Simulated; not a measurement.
# KMgH3 (Pm-3m): a band-gap study from LDA to G0W0 at the band limit, part 2 of 3

Aim: a best estimate of the quasiparticle gap of KMgH3 (Pm-3m), with each correction and its cost laid out.

Density functionals, hybrids, G0W0, plane waves, PAW. Known limits of the many-body steps: not at the basis limit; coarse k mesh.

So far. Step 4 (HSE06): The gap stands +1.41 eV against LDA. Step 5 (PBE0): The gap stands +2.13 eV against LDA.

In doubt: masses and optical values from hybrid runs of this build are listed as unsure (step 10), which bears on the screening that GW takes from such a start.

**6. Dielectric tensor**

The response to a uniform field gives ε∞, a yardstick for the screening that GW builds on its mesh.

This step: dielectric response by perturbation theory, LDA, plane waves, PAW.

input.yaml

```yaml
crystal:
  lattice:
    - [4.025, 0.0, 0.0]
    - [0.0, 4.025, 0.0]
    - [0.0, 0.0, 4.025]
  atoms:
    - { symbol: K, position: [0.0, 0.0, 0.0] }
    - { symbol: Mg, position: [0.5, 0.5, 0.5] }
    - { symbol: H, position: [0.0, 0.5, 0.5] }
    - { symbol: H, position: [0.5, 0.0, 0.5] }
    - { symbol: H, position: [0.5, 0.5, 0.0] }
kpoints:
  mp_grid: { grid: [6, 6, 6] }
hamiltonian:
  xc: lda
scf:
  occupations: { method: fixed }
dielectric: {}
```

Run with:

```console
$ dft run input.yaml --threads 3 --pin off --max-ram 92160MiB --backend cuda --events-out ev --progress --plain --runs-dir out --devices 1 --max-vram 13GiB
```

Numbers of over 12 decimals in the logs are rounded to 6 here.

What it wrote:

```text
GPUs: using 1 of 1 available (devices: 1).
[...]
GPU FFT provider: cuFFT
GPU libraries: cuBLAS 13.8.2, cuFFT 12.4.0, cuSOLVER 12.3.4
Crystal: 5 atoms, lattice volume = 65.208 Å³
Basis set: ecut = 420 eV, 1309 PW (Γ), exchange–correlation on 54×54×54 points (8 copies of the dense FFT grid, shifted against one another)
Bands: 16, of which v1, the nominal top of the filled ones, is band 11 counted from 1 (10 counted from 0)
Symmetry: 48 space group operations
k-points: 40 of 216 (irreducible under 8 space group operations, time reversal used)
[...]
GPU buffer pool allocated for 19683 grid points (all kernels)
[...]
SCF iter   1: F=—  HF=-3446.312768 eV  |F-HF|=—  |Δ(HF+E_count)|=         —  Δρ=1.16e-2  dr2=6.45e-2  ethr=1.77e-3  ⟨swp⟩=4.0  Hψ=3056  notcnv=0  defer=97
[...]
SCF iter   7: F=-3446.285156 eV  HF=-3446.285156 eV  |F-HF|=7.00e-11  |Δ(HF+E_count)|=   1.26e-9  Δρ=4.37e-7  dr2=7.36e-11  ethr=1.00e-12  ⟨swp⟩=6.0  Hψ=3206  notcnv=0
SCF 1 converged in 7 iterations: F = -3446.285156 eV  dr2 = 7.36e-11
[...]
the response reads at least the filled bands of the reference SCF and the lowest empty band at each k-point, and that SCF's band table does not vouch for those bands. The notice of the band table in this run's record says why
[...]
DFPT response loops at Γ: preconditioner auto → none (the input reference at scf.mixing.eps_inf says where Resta's filter doesn't serve); β = 0.50; Broyden in place of MSR1
[...]
SCF 1 converged in 3 iterations: F = -3446.284394 eV  dr2 = 9.21e-9
[...]
SCF converged after 7 iterations
Free energy (F): -3446.285156 eV
[...]
Internal energy: -3446.285156 eV  (E = F + TS)
E sigma→0 (E₀):  -3446.285156 eV
Fermi energy:    2.974630 eV
[...]
--- Band table (eV; the first three rows and the last of 40) ---
  k-point 0: bands = [... 7 lower, -9.4530, -2.6508, 2.4807, 2.4807, 8.4657, 8.4657, 8.4657, 10.8138, ... 1 higher]
  k-point 1: bands = [... 7 lower, -9.4476, -2.3831, 2.0352, 2.5896, 8.3631, 8.3631, 8.6227, 10.1055, ... 1 higher]
  k-point 2: bands = [... 7 lower, -9.4367, -1.6611, 0.9686, 2.8342, 8.1459, 8.1459, 8.9982, 9.3969, ... 1 higher]
  k-point 39: bands = [... 7 lower, -9.5973, 0.8146, 0.8146, 0.8146, 5.0316, 8.3310, 8.3310, 8.3310, ... 1 higher]
--- Dielectric response (ions clamped): 3 representative field directions + reference, inside a basis on a mesh of 216 k-points (Σ response iterations 12) ---
  ε∞ (high-frequency dielectric tensor):
        3.785962    -0.000000     0.000000
       -0.000000     3.785962     0.000000
        0.000000     0.000000     3.785962
  Born effective charges Z* (e; rows j = field, columns β = displacement):
    site 0:
         0.98158    0.00000    0.00000
        -0.00000    0.98158   -0.00000
         0.00000   -0.00000    0.98158
    site 1:
         1.90327   -0.00000    0.00000
         0.00000    1.90327    0.00000
[...]
site 2:
[...]
site 3:
[...]
0.00000   -0.00000   -0.81213
    site 4:
        -0.81213   -0.00000    0.00000
        -0.00000   -0.81213   -0.00000
         0.00000   -0.00000   -1.26058
  Z* charge neutrality: 9.835e-4 e pre-enforcement
  solved inside a basis spanned on kpoints, on 6×6×6 k-points, its susceptibility summed on 10×10×10: ε∞ is read to err by 8.5e-3, Z* by 1.1e-2 e (field_mesh: kpoints solves on kpoints); Z* is corrected for what the basis lacks
```

Wall time 16 s (1 × NVIDIA H100 80GB HBM3 (shared by 6 runs) with 3 threads of AMD EPYC 7R13 (Zen 3), shared host); peak memory 1.1 GiB.

Numbers from this step:

```
stated error of ε∞ : 0.0085
```

One over ε∞ averages 0.26, near the quarter of exact exchange in PBE0.

High-frequency dielectric tensor:

```
3.79 0.00 0.00
0.00 3.79 0.00
0.00 0.00 3.79
```

**7. G0W0, 4×4×4 mesh, 68 empty bands, screening to 60 eV**

Now the one-shot GW correction: screening in the RPA, then the self-energy of the levels asked for.

This step: G0W0 on LDA, plane waves, PAW.

input.yaml, the sections that differ from step 6:

```yaml
kpoints:
  mp_grid: { grid: [4, 4, 4] }
gw:
  n_empty_bands: 68
  ecut_chi: 60
  qp_bands: [v2, c2]
  qp_kpoints: band_edges
  screening: { model: contour_deformation }
# crystal, hamiltonian, scf: as in step 6
# dielectric: removed
```

What it wrote:

```text
GPUs: using 1 of 1 available (devices: 1).
[...]
GPU FFT provider: cuFFT
GPU libraries: cuBLAS 13.8.2, cuFFT 12.4.0, cuSOLVER 12.3.4
Crystal: 5 atoms, lattice volume = 65.208 Å³
Basis set: ecut = 420 eV, 1309 PW (Γ)
Bands: 16, of which v1, the nominal top of the filled ones, is band 11 counted from 1 (10 counted from 0)
Symmetry: 48 space group operations
[...]
k-points: 10 of 64
[...]
1    13      8.2559    -4.8110    -3.9394    -9.9117  0.7974     9.4386     9.4170  root
[...]
9    10      0.8149   -14.5659     2.8107   -10.6111  0.7461    -0.3582    -0.3292  root
     9    11      0.8149   -14.5659     2.8107   -10.6111  0.7461    -0.3582    -0.3292  root
     9    12      5.0317    -5.8914    -3.3320   -10.2290  0.8076     6.0482     6.0372  root
     9    13      8.3310    -4.4530    -3.8592    -9.2929  0.8000     9.3277     9.3117  root
[key lines of the parts left out:]
SCF converged after 6 iterations
Free energy (F): -3446.284725 eV
Fermi energy:    2.974988 eV
```

The job ended after 4.1 s (1 × NVIDIA H100 80GB HBM3 (shared by 6 runs) with 3 threads; peak memory 0.99 GiB; 5.6 s of CPU time).

Numbers from this step:

* bands summed: 79
* RPA ε∞ on this mesh (eigenvalues): 3.563, 3.563, 3.563
* plane waves in the screening matrix: 81
* G0W0 gap on the mesh: 4.143 eV
* k of the valence top: 0, 0, -0.5
* k of the conduction bottom: -0.5, -0.5, -0.5
* starting gap on the mesh: 2.057 eV
* least direct G0W0 gap on the computed points: 6.366 eV

The gap on the mesh goes from 2.06 eV to 4.14 eV, a correction of +2.09 eV. Between the two edge states, bare exchange in place of the xc potential would open the gap by 7.62 eV, and correlation takes back 5.54 eV.

**8. G0W0, 4×4×4 mesh, 194 empty bands, screening to 120 eV**

Another rung: the empty bands reach about as high as the screening cutoff, so the two stay in balance.

input.yaml: that of step 7 with these lines changed.

```diff
@@ -18,4 +18,4 @@
 gw:
-  n_empty_bands: 68
-  ecut_chi: 60
+  n_empty_bands: 194
+  ecut_chi: 120
   qp_bands: [v2, c2]
```

What it wrote:

```text
GPUs: using 1 of 1 available (devices: 1).
[...]
GPU FFT provider: cuFFT
GPU libraries: cuBLAS 13.8.2, cuFFT 12.4.0, cuSOLVER 12.3.4
Crystal: 5 atoms, lattice volume = 65.208 Å³
Basis set: ecut = 420 eV, 1309 PW (Γ)
Bands: 16, of which v1, the nominal top of the filled ones, is band 11 counted from 1 (10 counted from 0)
Symmetry: 48 space group operations
[...]
k-points: 10 of 64
[...]
1    13      8.2559    -4.8110    -4.0729    -9.9117  0.7966     9.3003     9.2835  root
[...]
9    10      0.8149   -14.5659     2.6067   -10.6111  0.7430    -0.5746    -0.5333  root
     9    11      0.8149   -14.5659     2.6067   -10.6111  0.7430    -0.5746    -0.5333  root
     9    12      5.0317    -5.8914    -3.4798   -10.2290  0.8073     5.8972     5.8895  root
     9    13      8.3310    -4.4530    -3.9930    -9.2929  0.7988     9.1896     9.1779  root
[key lines of the parts left out:]
SCF converged after 6 iterations
Free energy (F): -3446.284725 eV
Fermi energy:    2.974988 eV
```

It took 6.9 s on 1 × NVIDIA H100 80GB HBM3 (shared by 6 runs) with 3 threads; peak memory 1.1 GiB; 8.5 s of CPU time.

This step gave:

```
bands summed                                 : 205
RPA ε∞ on this mesh (eigenvalues)            : 3.566, 3.566, 3.566
plane waves in the screening matrix          : 179
G0W0 gap on the mesh                         : 4.294 eV
k of the valence top                         : 0, 0, -0.5
k of the conduction bottom                   : -0.5, -0.5, -0.5
starting gap on the mesh                     : 2.057 eV
least direct G0W0 gap on the computed points : 6.423 eV
```

Against the run with 4×4×4 mesh, 68 empty bands, screening to 60 eV, the gap moves by +0.15 eV.

**9. G0W0, 4×4×4 mesh, 418 empty bands, screening to 200 eV**

input.yaml: that of step 8 with these lines changed.

```diff
@@ -18,4 +18,4 @@
 gw:
-  n_empty_bands: 194
-  ecut_chi: 120
+  n_empty_bands: 418
+  ecut_chi: 200.0
   qp_bands: [v2, c2]
```

What it wrote:

```text
GPUs: using 1 of 1 available (devices: 1).
[...]
GPU FFT provider: cuFFT
GPU libraries: cuBLAS 13.8.2, cuFFT 12.4.0, cuSOLVER 12.3.4
Crystal: 5 atoms, lattice volume = 65.208 Å³
Basis set: ecut = 420 eV, 1309 PW (Γ)
Bands: 16, of which v1, the nominal top of the filled ones, is band 11 counted from 1 (10 counted from 0)
Symmetry: 48 space group operations
[...]
k-points: 10 of 64
[...]
GPU buffer pool allocated for 19683 grid points (all kernels)
[...]
SCF iter   1: F=—  HF=-3446.312682 eV  |F-HF|=—  |Δ(HF+E_count)|=         —  Δρ=1.16e-2  dr2=6.48e-2  ethr=1.77e-3  ⟨swp⟩=4.5  Hψ=744  notcnv=0  defer=21
[...]
SCF iter   6: F=-3446.284725 eV  HF=-3446.284725 eV  |F-HF|=1.33e-9  |Δ(HF+E_count)|=   7.48e-8  Δρ=2.37e-6  dr2=4.55e-9  ethr=4.55e-10  ⟨swp⟩=6.3  Hψ=691  notcnv=0
SCF 1 converged in 6 iterations: F = -3446.284725 eV  dr2 = 4.55e-9
[...]
G₀W₀ screening: q 1/10
[... further progress lines ...]
SCF converged after 6 iterations
Free energy (F): -3446.284725 eV
[...]
Internal energy: -3446.284725 eV  (E = F + TS)
E sigma→0 (E₀):  -3446.284725 eV
Fermi energy:    2.974988 eV
[...]
--- Band table (eV; the first three rows and the last of 10) ---
  k-point 0: bands = [... 7 lower, -9.4532, -2.6506, 2.4810, 2.4810, 8.4659, 8.4659, 8.4659, 10.8138, ... 1 higher]
  k-point 1: bands = [... 7 lower, -9.4424, -2.0673, 1.5448, 2.7071, 8.2559, 8.2559, 8.9244, 9.5187, ... 1 higher]
  k-point 2: bands = [... 7 lower, -9.4315, -0.9549, 0.1003, 2.9750, 8.0348, 8.0348, 8.5165, 10.2954, ... 1 higher]
  k-point 9: bands = [... 7 lower, -9.5975, 0.8149, 0.8149, 0.8149, 5.0317, 8.3310, 8.3310, 8.3310, ... 1 higher]
[...]
0    10      2.4810   -13.9904     1.8868   -10.6784  0.7631     1.0221     1.0558  root
     0    11      2.4810   -13.9904     1.8868   -10.6784  0.7631     1.0221     1.0558  root
     0    12      8.4659    -4.8888    -4.0533    -9.8045  0.7933     9.3401     9.3282  root
     0    13      8.4659    -4.8888    -4.0533    -9.8045  0.7933     9.3401     9.3282  root
     1    10      1.5448   -14.3132     2.1805   -10.7406  0.7541     0.1145     0.1527  root
     1    11      2.7071   -14.0955     1.8250   -10.8232  0.7646     1.2266     1.2599  root
     1    12      8.2559    -4.8110    -4.1094    -9.9117  0.7962     9.2626     9.2471  root
     1    13      8.2559    -4.8110    -4.1094    -9.9117  0.7962     9.2626     9.2471  root
     2    10      0.1003   -14.3184     2.7074   -10.2708  0.7319    -1.2893    -1.2399  root
     2    11      2.9750   -14.3176     1.7951   -11.0310  0.7653     1.4497     1.4835  root
     2    12      8.0348    -4.7188    -4.1276    -9.9323  0.7998     9.1388     9.1206  root
     2    13      8.0348    -4.7188    -4.1276    -9.9323  0.7998     9.1388     9.1206  root
     5    10      0.9837   -15.1687     2.5158   -11.2023  0.7457    -0.5132    -0.4670  root
     5    11      0.9837   -15.1687     2.5158   -11.2023  0.7457    -0.5132    -0.4670  root
     5    12      6.2398    -4.0155    -3.7779    -8.6547  0.8163     7.1100     7.1010  root
     5    13      8.9889    -5.9797    -4.2575   -10.9723  0.7707     9.7354     9.7240  root
     6    10      1.6157   -14.4737     2.2051   -10.8436  0.7540     0.1515     0.1908  root
     6    11      1.6157   -14.4737     2.2051   -10.8436  0.7540     0.1515     0.1908  root
     6    12      6.4085    -4.9155    -3.7567    -9.5443  0.8086     7.2899     7.2805  root
     6    13      8.9467    -4.2802    -4.3147    -9.6988  0.7971    10.0720    10.0505  root
     8    10      0.9006   -14.8701     2.5245   -10.9089  0.7441    -0.5823    -0.5360  root
     8    11      0.9006   -14.8701     2.5245   -10.9089  0.7441    -0.5823    -0.5360  root
     8    12      6.4846    -5.9341    -3.7279   -10.4479  0.7975     7.2783     7.2705  root
     8    13      7.0971    -4.2349    -3.9017    -8.9923  0.8102     7.9626     7.9528  root
     9    10      0.8149   -14.5659     2.5334   -10.6111  0.7423    -0.6529    -0.6066  root
     9    11      0.8149   -14.5659     2.5334   -10.6111  0.7423    -0.6529    -0.6066  root
     9    12      5.0317    -5.8914    -3.5050   -10.2290  0.8070     5.8715     5.8642  root
     9    13      8.3310    -4.4530    -4.0479    -9.2929  0.7984     9.1332     9.1230  root
```

It took 14 s on 1 × NVIDIA H100 80GB HBM3 (shared by 6 runs) with 3 threads; peak memory 1.4 GiB; 12 s of CPU time.

This step gave:

```
bands summed                                 : 429
RPA ε∞ on this mesh (eigenvalues)            : 3.566, 3.566, 3.566
plane waves in the screening matrix          : 437
q-points in the mesh                         : 64
G0W0 gap on the mesh                         : 4.381 eV
k of the valence top                         : 0, 0, -0.5
k of the conduction bottom                   : -0.5, -0.5, -0.5
starting gap on the mesh                     : 2.057 eV
Z at the valence top                         : 0.7653
Z at the conduction bottom                   : 0.8070
least direct G0W0 gap on the computed points : 6.471 eV
```

Against the run with 4×4×4 mesh, 194 empty bands, screening to 120 eV, the gap moves by +0.09 eV.

Limits: finite bands, cutoff and mesh; coarse k mesh. v1 is the top filled band, c1 the lowest empty one. Levels before and after the correction, in eV, zero at the valence-band top of each column:

```csv
,conduction bottom,valence top
Kohn-Sham,2.06,0.00
G0W0,4.38,0.00
```

|  | level | occupation | energy (eV) |
| --- | --- | --- | --- |
| Kohn-Sham | (0 0 -0.5) v2 | 2 | -2.875 |
| Kohn-Sham | (0 0 -0.5) v1 | 2 | 0.000 |
| Kohn-Sham | (0 0 -0.5) c1-c2 | 0 | 5.060 |
| Kohn-Sham | (-0.5 -0.5 -0.5) v2-v1 | 2 | -2.160 |
| Kohn-Sham | (-0.5 -0.5 -0.5) c1 | 0 | 2.057 |
| Kohn-Sham | (-0.5 -0.5 -0.5) c2 | 0 | 5.356 |
| G0W0 | (0 0 -0.5) v2 | 2 | -2.723 |
| G0W0 | (0 0 -0.5) v1 | 2 | 0.000 |
| G0W0 | (0 0 -0.5) c1-c2 | 0 | 7.637 |
| G0W0 | (-0.5 -0.5 -0.5) v2-v1 | 2 | -2.090 |
| G0W0 | (-0.5 -0.5 -0.5) c1 | 0 | 4.381 |
| G0W0 | (-0.5 -0.5 -0.5) c2 | 0 | 7.640 |

The parts of the quasiparticle energy at the two band edges (eV; QP = start + Σx + Σc − Vxc):

```csv
run,edge,start,Σx,Σc,Vxc,Z,QP
79 bands,valence top,2.98,-14.32,2.21,-11.03,0.77,1.89
79 bands,conduction bottom,5.03,-5.89,-3.33,-10.23,0.81,6.04
205 bands,valence top,2.98,-14.32,1.91,-11.03,0.77,1.60
205 bands,conduction bottom,5.03,-5.89,-3.48,-10.23,0.81,5.89
429 bands,valence top,2.98,-14.32,1.80,-11.03,0.77,1.48
429 bands,conduction bottom,5.03,-5.89,-3.50,-10.23,0.81,5.86
```

**10. G0W0@HSE06, 4×4×4 mesh, 194 empty bands, screening to 120 eV**

One-shot GW remembers its start. Another functional's orbitals and levels show by how much. Bands and cutoff differ from the step before, so it is read against an earlier run that matches them.

This step: G0W0 on HSE06, plane waves, PAW.

input.yaml: that of step 9 with these lines changed.

```diff
@@ -14,3 +14,3 @@
 hamiltonian:
-  xc: lda
+  xc: hse06
 scf:
@@ -18,4 +18,4 @@
 gw:
-  n_empty_bands: 418
-  ecut_chi: 200.0
+  n_empty_bands: 194
+  ecut_chi: 120
   qp_bands: [v2, c2]
```

What it wrote:

```text
GPUs: using 1 of 1 available (devices: 1).
[...]
GPU FFT provider: cuFFT
GPU libraries: cuBLAS 13.8.2, cuFFT 12.4.0, cuSOLVER 12.3.4
Crystal: 5 atoms, lattice volume = 65.208 Å³
Basis set: ecut = 420 eV, 1309 PW (Γ)
Bands: 16, of which v1, the nominal top of the filled ones, is band 11 counted from 1 (10 counted from 0)
Symmetry: 48 space group operations
[...]
k-points: 10 of 64
[...]
1    12      9.1586    -4.5180    -3.6400    -8.7958  0.8311     9.8006     9.7963  root
     1    13      9.1586    -4.5180    -3.6400    -8.7958  0.8311     9.8006     9.7963  root
[...]
9    10      0.1041   -14.8677     2.2330   -11.5741  0.7852    -0.9729    -0.9565  root
     9    11      0.1041   -14.8677     2.2330   -11.5741  0.7852    -0.9729    -0.9565  root
     9    12      5.8189    -5.4584    -3.2226    -9.2527  0.8395     6.3931     6.3906  root
     9    13      9.1630    -4.1740    -3.5756    -8.2498  0.8337     9.6657     9.6631  root
[key lines of the parts left out:]
Free energy (F): -3511.903043 eV
Fermi energy:    2.352412 eV
```

Elapsed: 13 s, on 1 × NVIDIA H100 80GB HBM3 (shared by 6 runs) with 3 threads; peak memory 1.2 GiB; 16 s of CPU time.

This step gave:

```yaml
bands_summed: 205
rpa_eps_infinity_on_this_mesh_eigenvalues: 2.824, 2.824, 2.824
plane_waves_in_the_screening_matrix: 179
g0w0_gap_on_the_mesh: 5.113 eV
k_of_the_valence_top: 0, 0, -0.5
k_of_the_conduction_bottom: -0.5, -0.5, -0.5
starting_gap_on_the_mesh: 3.467 eV
least_direct_g0w0_gap_on_the_computed_points: 7.347 eV
```

Against the run with 4×4×4 mesh, 194 empty bands, screening to 120 eV on LDA, the gap moves by +0.82 eV, while the start moved by +1.41 eV.

**11. G0W0@LDA, 4×4×4 mesh, 194 empty bands, screening to 120 eV, plasmon pole**

A plasmon pole stands in for the full frequency dependence of the screening; this run shows what that costs in accuracy.

This step: G0W0 on LDA, plane waves, PAW.

input.yaml: that of step 10 with these lines changed.

```diff
@@ -14,3 +14,3 @@
 hamiltonian:
-  xc: hse06
+  xc: lda
 scf:
@@ -22,2 +22,2 @@
   qp_kpoints: band_edges
-  screening: { model: contour_deformation }
+  screening: { model: godby_needs }
```

What it wrote:

```text
GPUs: using 1 of 1 available (devices: 1).
[...]
GPU FFT provider: cuFFT
GPU libraries: cuBLAS 13.8.2, cuFFT 12.4.0, cuSOLVER 12.3.4
Crystal: 5 atoms, lattice volume = 65.208 Å³
Basis set: ecut = 420 eV, 1309 PW (Γ)
Bands: 16, of which v1, the nominal top of the filled ones, is band 11 counted from 1 (10 counted from 0)
Symmetry: 48 space group operations
[...]
k-points: 10 of 64
[...]
1    13      8.2559    -4.8110    -4.0465    -9.9117  0.8156     9.3196     9.3100  root
[...]
9    10      0.8149   -14.5659     2.4821   -10.6111  0.7763    -0.6778    -0.6578  root
     9    11      0.8149   -14.5659     2.4821   -10.6111  0.7763    -0.6778    -0.6578  root
     9    12      5.0317    -5.8914    -3.5033   -10.2290  0.8183     5.8704     5.8659  root
     9    13      8.3310    -4.4530    -3.9675    -9.2929  0.8163     9.2104     9.2034  root
[key lines of the parts left out:]
SCF converged after 6 iterations
Free energy (F): -3446.284725 eV
Fermi energy:    2.974988 eV
```

Run time: 12 s. Hardware: 1 × NVIDIA H100 80GB HBM3 (shared by 6 runs) with 3 threads; peak memory 1.2 GiB.

Numbers from this step:

| Property | Result |
| --- | --- |
| bands summed | 205 |
| plasmon-pole fit frequency | 21.57 eV |
| RPA ε∞ on this mesh (eigenvalues) | 3.566, 3.566, 3.566 |
| plane waves in the screening matrix | 179 |
| G0W0 gap on the mesh | 4.316 eV |
| k of the valence top | 0, 0, -0.5 |
| k of the conduction bottom | -0.5, -0.5, -0.5 |
| starting gap on the mesh | 2.057 eV |
| least direct G0W0 gap on the computed points | 6.524 eV |

Against the run with 4×4×4 mesh, 194 empty bands, screening to 120 eV, the gap moves by +0.02 eV.

[end of part 2 of 3]

[Paths, hosts, dates, memory and timing lines, banners, echoed tables and standing remarks are left out of the program output.]

[Logs are printed without paths, hosts, clocks, repeated set-up lines and the standing remarks that a program may print on its own settings, such as how far it seeks lower states.]

[Runs of the session that timed out or met a known fault of the program may be left out.]

[Cells called generated may have been cut or substituted from an entry of the Crystallography Open Database or the Materials Project.]

[Hosts, paths, dates, database ids (printed as entryN), source tags and the programs' standing remarks are cut or masked in the printed files.]
